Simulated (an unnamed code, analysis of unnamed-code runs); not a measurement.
**AlN (F-43m): F_N, q = −1**

Aim: the structure, spin and electronic states of F_N in AlN (F-43m) with charge −1. The model is a cell of 54 host atoms with 1 N taken out and 1 F put in.

Method: plane-wave PAW DFT, PBE; relaxation and single points of a defect supercell at fixed charge in a uniform background, in the unnamed code.

### 1. The starting structure

The cell holds 54 atoms: 27 Al, 26 N and 1 F. Its edges and angles: a = 9.339 Å, b = 9.339 Å, c = 9.339 Å, α = 60.0°, β = 60.0°, γ = 60.0°. It derives from AlN (space group F-43m). Nearest the centre at fractional (0.417, 0.417, 0.417): F28 at 0.00 Å, Al29 at 1.91 Å, Al45 at 1.91 Å, Al33 at 1.91 Å, Al27 at 1.91 Å, N46 at 3.11 Å, N34 at 3.11 Å, N30 at 3.11 Å. The cell carries charge −1.

Structure file:

```xyz
54
Lattice="0.0000 6.6037 6.6037 6.6037 0.0000 6.6037 6.6037 6.6037 0.0000" Properties=species:S:1:pos:R:3 pbc="T T T"
Al    0.0000    0.0000    0.0000
N     1.1006    1.1006    1.1006
Al    2.2012    2.2012    0.0000
N     3.3019    3.3019    1.1006
Al    4.4025    4.4025    0.0000
N     5.5031    5.5031    1.1006
Al    2.2012    0.0000    2.2012
N     3.3019    1.1006    3.3019
Al    4.4025    2.2012    2.2012
N     5.5031    3.3019    3.3019
Al    6.6037    4.4025    2.2012
N     7.7044    5.5031    3.3019
Al    4.4025    0.0000    4.4025
N     5.5031    1.1006    5.5031
Al    6.6037    2.2012    4.4025
N     7.7044    3.3019    5.5031
Al    8.8050    4.4025    4.4025
N     9.9056    5.5031    5.5031
Al    0.0000    2.2012    2.2012
N     1.1006    3.3019    3.3019
Al    2.2012    4.4025    2.2012
N     3.3019    5.5031    3.3019
Al    4.4025    6.6037    2.2012
N     5.5031    7.7044    3.3019
Al    2.2012    2.2012    4.4025
N     3.3019    3.3019    5.5031
Al    4.4025    4.4025    4.4025
F     5.5031    5.5031    5.5031
Al    6.6037    6.6037    4.4025
N     7.7044    7.7044    5.5031
Al    4.4025    2.2012    6.6037
N     5.5031    3.3019    7.7044
Al    6.6037    4.4025    6.6037
N     7.7044    5.5031    7.7044
Al    8.8050    6.6037    6.6037
N     9.9056    7.7044    7.7044
Al    0.0000    4.4025    4.4025
N     1.1006    5.5031    5.5031
Al    2.2012    6.6037    4.4025
N     3.3019    7.7044    5.5031
Al    4.4025    8.8050    4.4025
N     5.5031    9.9056    5.5031
Al    2.2012    4.4025    6.6037
N     3.3019    5.5031    7.7044
Al    4.4025    6.6037    6.6037
N     5.5031    7.7044    7.7044
Al    6.6037    8.8050    6.6037
N     7.7044    9.9056    7.7044
Al    4.4025    4.4025    8.8050
N     5.5031    5.5031    9.9056
Al    6.6037    6.6037    8.8050
N     7.7044    7.7044    9.9056
Al    8.8050    8.8050    8.8050
N     9.9056    9.9056    9.9056
```

Known beforehand: the electronic dielectric constant, 4.64, and the static one, 8.51, computed on the host (DFPT, PBEsol, on the r2SCAN cell), and a cell off the functional's own equilibrium shifts the ionic part.

The cell's shortest repeat is 9.3 Å.

The run is spin-polarised, with the moment locked to 1 μB.

### 2. Relaxing the atoms, PBE

Each atom starts 0.05 Å or so off its site in a random direction: a symmetric start keeps its symmetry, and would miss off-centre moves and Jahn–Teller distortions. Forces are taken at the zone centre alone. The cell holds 1 electron more than the neutral one, with a uniform background that keeps it neutral on the whole. The electron count is odd, so at least one spin is unpaired; this run locks the moment at 1 μB.

File qm1_M1.relax_smeared/input.yaml:

```yaml
crystal:
  lattice:
    - [0.0, 6.60374937, 6.60374937]
    - [6.60374937, 0.0, 6.60374937]
    - [6.60374937, 6.60374937, 0.0]
  atoms:
    - { symbol: Al, position: [0.0, 0.0, 0.0] }
    - { symbol: "N", position: [0.08333333, 0.08333333, 0.08333333] }
    - { symbol: Al, position: [0.0, 0.0, 0.33333333] }
    - { symbol: "N", position: [0.08333333, 0.08333333, 0.41666667] }
    - { symbol: Al, position: [0.0, 0.0, 0.66666667] }
    - { symbol: "N", position: [0.08333333, 0.08333333, 0.75] }
    - { symbol: Al, position: [0.0, 0.33333333, 0.0] }
    - { symbol: "N", position: [0.08333333, 0.41666667, 0.08333333] }
    - { symbol: Al, position: [0.0, 0.33333333, 0.33333333] }
    - { symbol: "N", position: [0.08333333, 0.41666667, 0.41666667] }
    - { symbol: Al, position: [0.0, 0.33333333, 0.66666667] }
    - { symbol: "N", position: [0.08333333, 0.41666667, 0.75] }
    - { symbol: Al, position: [0.0, 0.66666667, 0.0] }
    - { symbol: "N", position: [0.08333333, 0.75, 0.08333333] }
    - { symbol: Al, position: [0.0, 0.66666667, 0.33333333] }
    - { symbol: "N", position: [0.08333333, 0.75, 0.41666667] }
    - { symbol: Al, position: [0.0, 0.66666667, 0.66666667] }
    - { symbol: "N", position: [0.08333333, 0.75, 0.75] }
    - { symbol: Al, position: [0.33333333, 0.0, 0.0] }
    - { symbol: "N", position: [0.41666667, 0.08333333, 0.08333333] }
    - { symbol: Al, position: [0.33333333, 0.0, 0.33333333] }
    - { symbol: "N", position: [0.41666667, 0.08333333, 0.41666667] }
    - { symbol: Al, position: [0.33333333, 0.0, 0.66666667] }
    - { symbol: "N", position: [0.41666667, 0.08333333, 0.75] }
    - { symbol: Al, position: [0.33333333, 0.33333333, 0.0] }
    - { symbol: "N", position: [0.41666667, 0.41666667, 0.08333333] }
    - { symbol: Al, position: [0.33333333, 0.33333333, 0.33333333] }
    - { symbol: F, position: [0.41666667, 0.41666667, 0.41666667] }
    - { symbol: Al, position: [0.33333333, 0.33333333, 0.66666667] }
    - { symbol: "N", position: [0.41666667, 0.41666667, 0.75] }
    - { symbol: Al, position: [0.33333333, 0.66666667, 0.0] }
    - { symbol: "N", position: [0.41666667, 0.75, 0.08333333] }
    - { symbol: Al, position: [0.33333333, 0.66666667, 0.33333333] }
    - { symbol: "N", position: [0.41666667, 0.75, 0.41666667] }
    - { symbol: Al, position: [0.33333333, 0.66666667, 0.66666667] }
    - { symbol: "N", position: [0.41666667, 0.75, 0.75] }
    - { symbol: Al, position: [0.66666667, 0.0, 0.0] }
    - { symbol: "N", position: [0.75, 0.08333333, 0.08333333] }
    - { symbol: Al, position: [0.66666667, 0.0, 0.33333333] }
    - { symbol: "N", position: [0.75, 0.08333333, 0.41666667] }
    - { symbol: Al, position: [0.66666667, 0.0, 0.66666667] }
    - { symbol: "N", position: [0.75, 0.08333333, 0.75] }
    - { symbol: Al, position: [0.66666667, 0.33333333, 0.0] }
    - { symbol: "N", position: [0.75, 0.41666667, 0.08333333] }
    - { symbol: Al, position: [0.66666667, 0.33333333, 0.33333333] }
    - { symbol: "N", position: [0.75, 0.41666667, 0.41666667] }
    - { symbol: Al, position: [0.66666667, 0.33333333, 0.66666667] }
    - { symbol: "N", position: [0.75, 0.41666667, 0.75] }
    - { symbol: Al, position: [0.66666667, 0.66666667, 0.0] }
    - { symbol: "N", position: [0.75, 0.75, 0.08333333] }
    - { symbol: Al, position: [0.66666667, 0.66666667, 0.33333333] }
    - { symbol: "N", position: [0.75, 0.75, 0.41666667] }
    - { symbol: Al, position: [0.66666667, 0.66666667, 0.66666667] }
    - { symbol: "N", position: [0.75, 0.75, 0.75] }
  host:
    repeats: [3, 3, 3]
    atoms:
      - { symbol: Al, position: [0.0, 0.0, 0.0] }
      - { symbol: "N", position: [0.25, 0.25, 0.25] }
total_charge: -1
basis:
  ecutwfc: 420
  xc_grid: 2
hamiltonian:
  xc: pbe
  pseudopotentials: { kind: paw, paw: { folder: soft_1 } }
kpoints:
  mp_grid: { grid: [1, 1, 1] }
magnetization:
  spin_polarized: true
  initial_magnetization: 1
  spin_locking: { lock_magnetization: hard }
scf:
  occupations: { method: fermi_dirac, width: 0.01 }
  max_iter: 80
output:
  forces: true
  charged_corrections:
    epsilon: 4.64
    static_epsilon: 8.51
    defect_position: [0.416667, 0.416667, 0.416667]
relax:
  f_tol: 0.01
  max_steps: 80
  random_displacement: { amplitude: 0.05, seed: 3288 }
checkpoint:
  write: "../qm1_M1.relax_smeared.run"
  compress: false
  write_wavefunctions: true
  write_every: 100000
```

Run with:

```bash
dft run input.yaml --threads 4 --pin off --max-ram 7536MiB --backend cpu --events-out ev --progress --plain --runs-dir out
```

Numbers of over 12 decimals in the logs are rounded to 6 here.

What it wrote:

```text
[... repeated set-up lines and file paths are left out, and long positions are rounded to six places ...]
Engine: dft, aarch64-unknown-linux-gnu
Pseudopotentials: kind: paw
Pseudopotential: Al, paw, valence charge 3, recommended cutoff 420 eV (normal), soft_1/Al.paw
Pseudopotential: N, paw, valence charge 5, recommended cutoff 420 eV (normal), soft_1/N.paw
Pseudopotential: F, paw, valence charge 7, recommended cutoff 420 eV (normal), soft_1/F.paw
Functional definition: PBE
  parameter kappa = 0.804
  parameter beta = 0.066725
  exchange = pbe_x(kappa = kappa, mu = beta*pi^2/3)
  correlation = pbe_c(beta = beta)
Crystal: 54 atoms, lattice volume = 575.972 Å³
Basis set: ecut = 420 eV, 11191 PW (Γ), exchange–correlation on 128×128×128 points (8 copies of the dense FFT grid, shifted against one another)
Bands: 164, of which v1, the nominal top of the filled ones, is band 110 counted from 1 (109 counted from 0)
Symmetry: 1 space group operations
k-points: 1
Non-local potential: Al, projectors of the file, l = 0: 2, l = 1: 2, l = 2: 1
Non-local potential: N, projectors of the file, l = 0: 2, l = 1: 2, l = 2: 1
Non-local potential: F, projectors of the file, l = 0: 2, l = 1: 2, l = 2: 1
PAW form: soft (Blöchl's): semilocal exchange-correlation on the pseudo side does not see the compensation charge
PAW one-centre angular grid: Al, 110 points (default); XC on 64 Gauss nodes
PAW one-centre angular grid: N, 110 points (default); XC on 64 Gauss nodes
PAW one-centre angular grid: F, 110 points (default); XC on 64 Gauss nodes
Initial density: superposition of atomic densities (chi_scale 0.1, normalization cell, long waves kept (reshape's long-wave potential 0.46 eV rms))
Starting moments: Σ|m| = 1 μB on 54 of 54 sites
Initial wavefunctions: pseudopotential atomic-orbital guess
Functional: x = pbe(κ = 0.804, μ = 0.219515), c = pbe(β = 0.066725)
SCF iter   1: F=—  HF=-25410.835079 eV  |F-HF|=—  |Δ(HF+E_count)|=         —  Δρ=8.11e-2 (↑8.02e-2 ↓8.11e-2)  dr2=2.06e2  dr2_m=1.59e-2  M=1.000 μB ∫|m|=1.001 μB  β_m=0.30  ethr=3.10e-3  ⟨swp⟩=7.0  Hψ=1436  notcnv=0  defer=58
preconditioner: auto → Resta (q_TF=auto, 2.322 Å⁻¹)  ε∞=3.7  [insulator: Δε(μ)=0.087 eV  Ē_g=14.025 eV  σ=0.010 eV  W_gap=0.97  n_scr=112 (ndim 8)  ℏωp=22.9 eV  f_vac=0.000  D(μ)=2.55/eV (n_scr^D=8)  ε∞_Penn≈3.7]
spin=Collinear: Resta preconditioning applied to the charge; magnetization (m = ρ↑ − ρ↓) channel mixes plain (no charge-response kernel on spin).
SCF iter   2: F=—  HF=-25367.001585 eV  |F-HF|=—  |Δ(HF+E_count)|=    4.38e1  Δρ=3.37e-2 (↑3.26e-2 ↓3.37e-2)  dr2=4.07e1  dr2_m=9.99e-3  M=1.000 μB ∫|m|=1.012 μB  β_m=0.39  ethr=3.10e-3  ⟨swp⟩=4.0  Hψ=810  notcnv=0  defer=90
SCF iter   3: F=—  HF=-25356.644912 eV  |F-HF|=—  |Δ(HF+E_count)|=    1.04e1  Δρ=1.62e-2 (↑1.58e-2 ↓1.62e-2)  dr2=4.94e0  dr2_m=4.71e-3  M=1.000 μB ∫|m|=1.048 μB  β_m=0.48  ethr=3.10e-3  ⟨swp⟩=3.5  Hψ=624  notcnv=0  defer=96
SCF iter   4: F=—  HF=-25355.662975 eV  |F-HF|=—  |Δ(HF+E_count)|=   9.82e-1  Δρ=7.85e-3 (↑7.63e-3 ↓7.85e-3)  dr2=8.35e-1  dr2_m=1.30e-3  M=1.000 μB ∫|m|=1.091 μB  β_m=0.60  ethr=2.25e-3  ⟨swp⟩=3.0  Hψ=568  notcnv=0  defer=96
SCF iter   5: F=—  HF=-25355.585358 eV  |F-HF|=—  |Δ(HF+E_count)|=   7.76e-2  Δρ=1.16e-3 (↑1.14e-3 ↓1.16e-3)  dr2=2.35e-2  dr2_m=9.25e-5  M=1.000 μB ∫|m|=1.138 μB  β_m=0.69  ethr=3.81e-4  ⟨swp⟩=3.0  Hψ=477  notcnv=0  defer=96
SCF iter   6: F=—  HF=-25355.592979 eV  |F-HF|=—  |Δ(HF+E_count)|=   7.62e-3  Δρ=4.19e-4 (↑4.19e-4 ↓4.13e-4)  dr2=3.16e-3  dr2_m=1.77e-5  M=1.000 μB ∫|m|=1.148 μB  β_m=0.73  ethr=1.07e-5  ⟨swp⟩=5.5  Hψ=630  notcnv=0  defer=94
SCF iter   7: F=—  HF=-25355.593992 eV  |F-HF|=—  |Δ(HF+E_count)|=   1.01e-3  Δρ=1.73e-4 (↑1.73e-4 ↓1.65e-4)  dr2=6.21e-4  dr2_m=4.22e-6  M=1.000 μB ∫|m|=1.151 μB  β_m=0.72  ethr=1.44e-6  ⟨swp⟩=2.0  Hψ=506  notcnv=0  defer=94
SCF iter   8: F=—  HF=-25355.594598 eV  |F-HF|=—  |Δ(HF+E_count)|=   6.06e-4  Δρ=4.07e-5 (↑4.07e-5 ↓3.77e-5)  dr2=3.04e-5  dr2_m=6.25e-7  M=1.000 μB ∫|m|=1.153 μB  β_m=0.86  ethr=2.84e-7  ⟨swp⟩=2.0  Hψ=401  notcnv=0  defer=94
SCF iter   9: F=—  HF=-25355.594605 eV  |F-HF|=—  |Δ(HF+E_count)|=   6.96e-6  Δρ=1.99e-5 (↑1.99e-5 ↓1.79e-5)  dr2=7.93e-6  dr2_m=6.57e-8  M=1.000 μB ∫|m|=1.153 μB  β_m=0.75  ethr=1.39e-8  ⟨swp⟩=2.0  Hψ=453  notcnv=0  defer=94
SCF iter  10: F=—  HF=-25355.594604 eV  |F-HF|=—  |Δ(HF+E_count)|=   1.44e-6  Δρ=5.15e-6 (↑5.15e-6 ↓4.98e-6)  dr2=4.78e-7  dr2_m=2.34e-8  M=1.000 μB ∫|m|=1.153 μB  β_m=0.78  ethr=1.14e-9  ⟨swp⟩=4.0  Hψ=774  notcnv=0
SCF iter  11: F=-25355.594604 eV  HF=-25355.594604 eV  |F-HF|=1.47e-8  |Δ(HF+E_count)|=   1.06e-7  Δρ=1.88e-6 (↑1.88e-6 ↓1.49e-6)  dr2=4.38e-8  dr2_m=5.30e-9  M=1.000 μB ∫|m|=1.153 μB  ethr=2.18e-10  ⟨swp⟩=3.0  Hψ=719  notcnv=0
SCF 1 converged in 11 iterations: F = -25355.594604 eV  dr2 = 4.38e-8
  greatest PAW one-centre occupation: 0.954 electrons in one spin orbital (limit 2), on the F atom at site 27 (counted from 0), in its partial waves of l = 0
relax step   1: F+E_penalty+E_count = -25355.59460413 eV  Δ(F+E_penalty+E_count) = +0.000e0 eV  max|allowed force component| = 3.038e0 eV/Å  Δτ_max = 0.0000 Å  (11 SCF iters, dr2 threshold 2.50e-6 eV, accepted)
[... the SCF cycles and remarks between the steps are left out from here to the last step ...]
relax step   2: F+E_penalty+E_count = -25357.12229315 eV  Δ(F+E_penalty+E_count) = -1.528e0 eV  max|allowed force component| = 1.620e0 eV/Å  Δτ_max = 0.1021 Å  (7 SCF iters, dr2 threshold 1.00e-4 eV, accepted)
relax step   3: F+E_penalty+E_count = -25357.88996040 eV  Δ(F+E_penalty+E_count) = -7.677e-1 eV  max|allowed force component| = 6.629e-1 eV/Å  Δτ_max = 0.2000 Å  (7 SCF iters, dr2 threshold 1.00e-4 eV, accepted)
relax step   4: F+E_penalty+E_count = -25358.28834129 eV  Δ(F+E_penalty+E_count) = -3.984e-1 eV  max|allowed force component| = 6.234e-1 eV/Å  Δτ_max = 0.1953 Å  (7 SCF iters, dr2 threshold 7.36e-5 eV, accepted)
relax step   5: F+E_penalty+E_count = -25358.37056142 eV  Δ(F+E_penalty+E_count) = -8.222e-2 eV  max|allowed force component| = 8.288e-1 eV/Å  Δτ_max = 0.0965 Å  (5 SCF iters, dr2 threshold 6.51e-5 eV, accepted)
relax step   6: F+E_penalty+E_count = -25358.47136357 eV  Δ(F+E_penalty+E_count) = -1.008e-1 eV  max|allowed force component| = 1.894e-1 eV/Å  Δτ_max = 0.0937 Å  (5 SCF iters, dr2 threshold 1.00e-4 eV, accepted)
relax step   7: F+E_penalty+E_count = -25358.50098729 eV  Δ(F+E_penalty+E_count) = -2.962e-2 eV  max|allowed force component| = 3.508e-1 eV/Å  Δτ_max = 0.0867 Å  (6 SCF iters, dr2 threshold 2.24e-6 eV, accepted)
relax step   8: F+E_penalty+E_count = -25358.55518621 eV  Δ(F+E_penalty+E_count) = -5.420e-2 eV  max|allowed force component| = 3.356e-1 eV/Å  Δτ_max = 0.1896 Å  (7 SCF iters, dr2 threshold 7.69e-6 eV, accepted)
relax step   9: F+E_penalty+E_count = -25358.61406498 eV  Δ(F+E_penalty+E_count) = -5.888e-2 eV  max|allowed force component| = 4.984e-1 eV/Å  Δτ_max = 0.1953 Å  (5 SCF iters, dr2 threshold 1.00e-4 eV, accepted)
relax step  10: F+E_penalty+E_count = -25358.66201072 eV  Δ(F+E_penalty+E_count) = -4.795e-2 eV  max|allowed force component| = 5.972e-1 eV/Å  Δτ_max = 0.1227 Å  (5 SCF iters, dr2 threshold 1.00e-4 eV, accepted)
relax step  11: F+E_penalty+E_count = -25358.71862763 eV  Δ(F+E_penalty+E_count) = -5.662e-2 eV  max|allowed force component| = 1.251e-1 eV/Å  Δτ_max = 0.2000 Å  (5 SCF iters, dr2 threshold 1.00e-4 eV, accepted)
relax step  12: F+E_penalty+E_count = -25358.71041848 eV  Δ(F+E_penalty+E_count) = +8.209e-3 eV  max|allowed force component| = 3.005e-1 eV/Å  Δτ_max = 0.0321 Å  (7 SCF iters, dr2 threshold 9.78e-7 eV, rejected (line search))
relax step  13: F+E_penalty+E_count = -25358.72463764 eV  Δ(F+E_penalty+E_count) = -6.010e-3 eV  max|allowed force component| = 5.967e-2 eV/Å  Δτ_max = 0.0157 Å  (7 SCF iters, accepted)
relax step  14: F+E_penalty+E_count = -25358.72538040 eV  Δ(F+E_penalty+E_count) = -7.428e-4 eV  max|allowed force component| = 3.587e-2 eV/Å  Δτ_max = 0.0057 Å  (6 SCF iters, dr2 threshold 2.23e-7 eV, accepted)
relax step  15: F+E_penalty+E_count = -25358.72557549 eV  Δ(F+E_penalty+E_count) = -1.951e-4 eV  max|allowed force component| = 9.034e-3 eV/Å  Δτ_max = 0.0050 Å  (5 SCF iters, dr2 threshold 2.93e-7 eV, accepted)
iter 1 solved again at ethr=1.44e-11 eV; its pass at ethr=3.10e-3 eV (dr2=3.14e-8 eV) is discarded
SCF iter   1: F=—  HF=-25358.725575 eV  |F-HF|=—  |Δ(HF+E_count)|=         —  Δρ=1.20e-6 (↑1.20e-6 ↓1.20e-6)  dr2=3.17e-8  dr2_m=8.31e-11  M=1.000 μB ∫|m|=1.102 μB  β_m=0.30  ethr=1.44e-11  ⟨swp⟩=1.0  Hψ=914  notcnv=0  defer=96
SCF iter   2: F=-25358.725575 eV  HF=-25358.725575 eV  |F-HF|=1.27e-9  |Δ(HF+E_count)|=  5.82e-11  Δρ=7.96e-7 (↑7.96e-7 ↓7.92e-7)  dr2=1.46e-8  dr2_m=5.28e-11  M=1.000 μB ∫|m|=1.102 μB  ethr=1.44e-11  ⟨swp⟩=2.0  Hψ=555  notcnv=0
SCF 16 converged in 2 iterations: F = -25358.725575 eV  dr2 = 1.46e-8
relax step  16: F+E_penalty+E_count = -25358.72557550 eV  Δ(F+E_penalty+E_count) = -7.261e-9 eV  max|allowed force component| = 9.037e-3 eV/Å  Δτ_max = 0.0000 Å  (2 SCF iters, accepted)
NSCF: frozen V_eff on 1 k-points
the band table was solved once a step of the walk had ended and its energy, with any forces and stress, was formed, with the checks that follow a solve (1717 applications of the Hamiltonian). They found nothing against the state; [...]
SCF converged after 2 iterations
Magnetization: 1.0000 μB (110.0000 up, 109.0000 down)
Absolute magnetization: 1.1037 μB (∫|ρ↑−ρ↓|, with the PAW one-centre terms)
Spin contamination: 0.0029 ħ² per cell (⟨S²⟩ above its minimum at these occupations)
Per-site moments (μB) at R_I (Å): [(0.00208183, 0.778712), (0.023134, 0.774088), (0.00201811, 0.774088), [... 51 left out ...]
Free energy (F): -25358.725575 eV
Harris-Foulkes:  -25358.725575 eV  (|F-HF|=1.27e-9)
Internal energy: -25358.725575 eV  (E = F + TS)
E sigma→0 (E₀):  -25358.725575 eV
Fermi energy:    10.494559 (↑ 10.581684, ↓ 9.757066) eV
--- Per-component energies (eV) ---
  E_band       = 369.572566
  E_kinetic    = 4316.991928
  E_local      = -6270.850088  (includes V_loc(G=0)·N_el)
  E_nonlocal   = 1253.515352
  E_hartree    = 2346.627707
  E_xc         = -2697.233388
  E_vxc        = -2919.133416  (∫ρ·V_xc dr)
  E_paw        = -16220.120829  (= ΣΔE_a)
  E_vpaw       = -704.229047  (= ΣTr[D̂ρ^β])
  E_aug_tail   = 0.023153  (compensation charges beyond the density's cutoff)
  E_ewald      = -8087.679410
  E_smearing   = -0.000000  (= −TS)
  E_closure    = 0.000000  (closes the sum)
  E_deformation_potential = -16.779863  (in the stress; not in F)
  Σ components = -25358.725575   (vs F -25358.725575, Δ=0.00e0)
--- Forces (eV/Å), atoms counted from 1 ---
  atom   1  Al     0.00244547     0.00186684     0.00200938
  atom   2  N     -0.00044135    -0.00903780     0.00253884
  [... 9 atoms left out ...]
  atom  12  N      0.00009261     0.00413327     0.00108057
  [... 3 atoms left out ...]
  atom  16  N     -0.00163556     0.00241471    -0.00723157
  [... 10 atoms left out ...]
  atom  27  Al    -0.00043131    -0.00295060    -0.00356316
  atom  28  F      0.00629714    -0.00063202    -0.00250696
  atom  29  Al     0.00374778     0.00338324    -0.00217394
  atom  30  N      0.00123884     0.00028362    -0.00286229
  [... 2 atoms left out ...]
  atom  33  Al     0.00080883     0.00368046    -0.00505649
  atom  34  N     -0.00137019     0.00552618    -0.00173748
  [... 10 atoms left out ...]
  atom  45  Al    -0.00160645     0.00455201     0.00089135
  atom  46  N      0.00007722    -0.00232373    -0.00138153
  [... 8 atoms left out ...]
  max |Σ_I F_I| component: 4.66e-5 eV/Å
--- Charged-cell corrections in eV (Makov–Payne, q = -1.000 e, ε = 8.510) ---
  F (periodic)     = -25358.725575  (uncorrected; the corrections below are reported, never added to it)
  E_corr1          = +0.293696  (monopole, q²α_M/2εL)
  F Makov-Payne    = -25358.431880  (F + E_corr1; no measured alignment; for a localised charge, not one spread in a band: unchecked)
  no potential alignment in this run, which stands beside a crystal: run the host's input off dft write-host-input, and read the two finished runs by dft place-levels (neither reads a slab, a wire or a sheet, whose cell leaves a vacuum)
--- Band table (eV) ---
  k-point 0 ↑: bands = ["-17.3193", "-8.0226", "-6.7971", "-6.7888", [... 156 left out ...] "17.1791", "17.6234", "17.7668", "17.7861"]
  k-point 0 ↓: bands = ["-17.3199", "-8.0021", "-6.7746", "-6.7649", [... 156 left out ...] "17.2535", "17.6470", "17.8098", "17.8528"]
--- Relaxed structure (16 steps of the walk, 15 accepted, 0 SCFs on fresh bases) ---
  F+E_penalty+E_count = -25358.72557550 eV   max|allowed force component| = 9.037e-3 eV/Å
  atoms:
    - { symbol: Al, position: [0.002161, -0.002722, -0.001535] }
    - { symbol: N, position: [0.081545, 0.077740, 0.086125] }
    [... 9 atoms left out ...]
    - { symbol: N, position: [0.069906, 0.416112, 0.756962] }
    [... 3 atoms left out ...]
    - { symbol: N, position: [0.081543, 0.753101, 0.411890] }
    [... 10 atoms left out ...]
    - { symbol: Al, position: [0.350025, 0.329791, 0.321841] }
    - { symbol: F, position: [0.337325, 0.482555, 0.510131] }
    - { symbol: Al, position: [0.311529, 0.319505, 0.724579] }
    - { symbol: N, position: [0.424167, 0.416090, 0.756990] }
    [... 2 atoms left out ...]
    - { symbol: Al, position: [0.329595, 0.683263, 0.324731] }
    - { symbol: N, position: [0.420644, 0.753105, 0.411892] }
    [... 10 atoms left out ...]
    - { symbol: Al, position: [0.665513, 0.329811, 0.321817] }
    - { symbol: N, position: [0.747111, 0.413254, 0.413626] }
    [... 8 atoms left out ...]
```

Elapsed: 70 s, on 4 threads of Arm Neoverse V1, shared host; peak memory 0.9 GiB.

[end of part 1 of 2]

[Logs are printed without paths, hosts, clocks, repeated set-up lines and the standing remarks that a program may print on its own settings, such as how far it seeks lower states.]

[Hosts, paths, dates, database ids (printed as entryN), source tags and the programs' standing remarks are cut or masked in the printed files.]

[A defect's name tells the site on which it was built; relaxed atoms can leave that site.]

[For some hosts the program warned that the k-mesh of the response run may be too coarse for force constants and the static dielectric constant; such warnings are not shown here.]
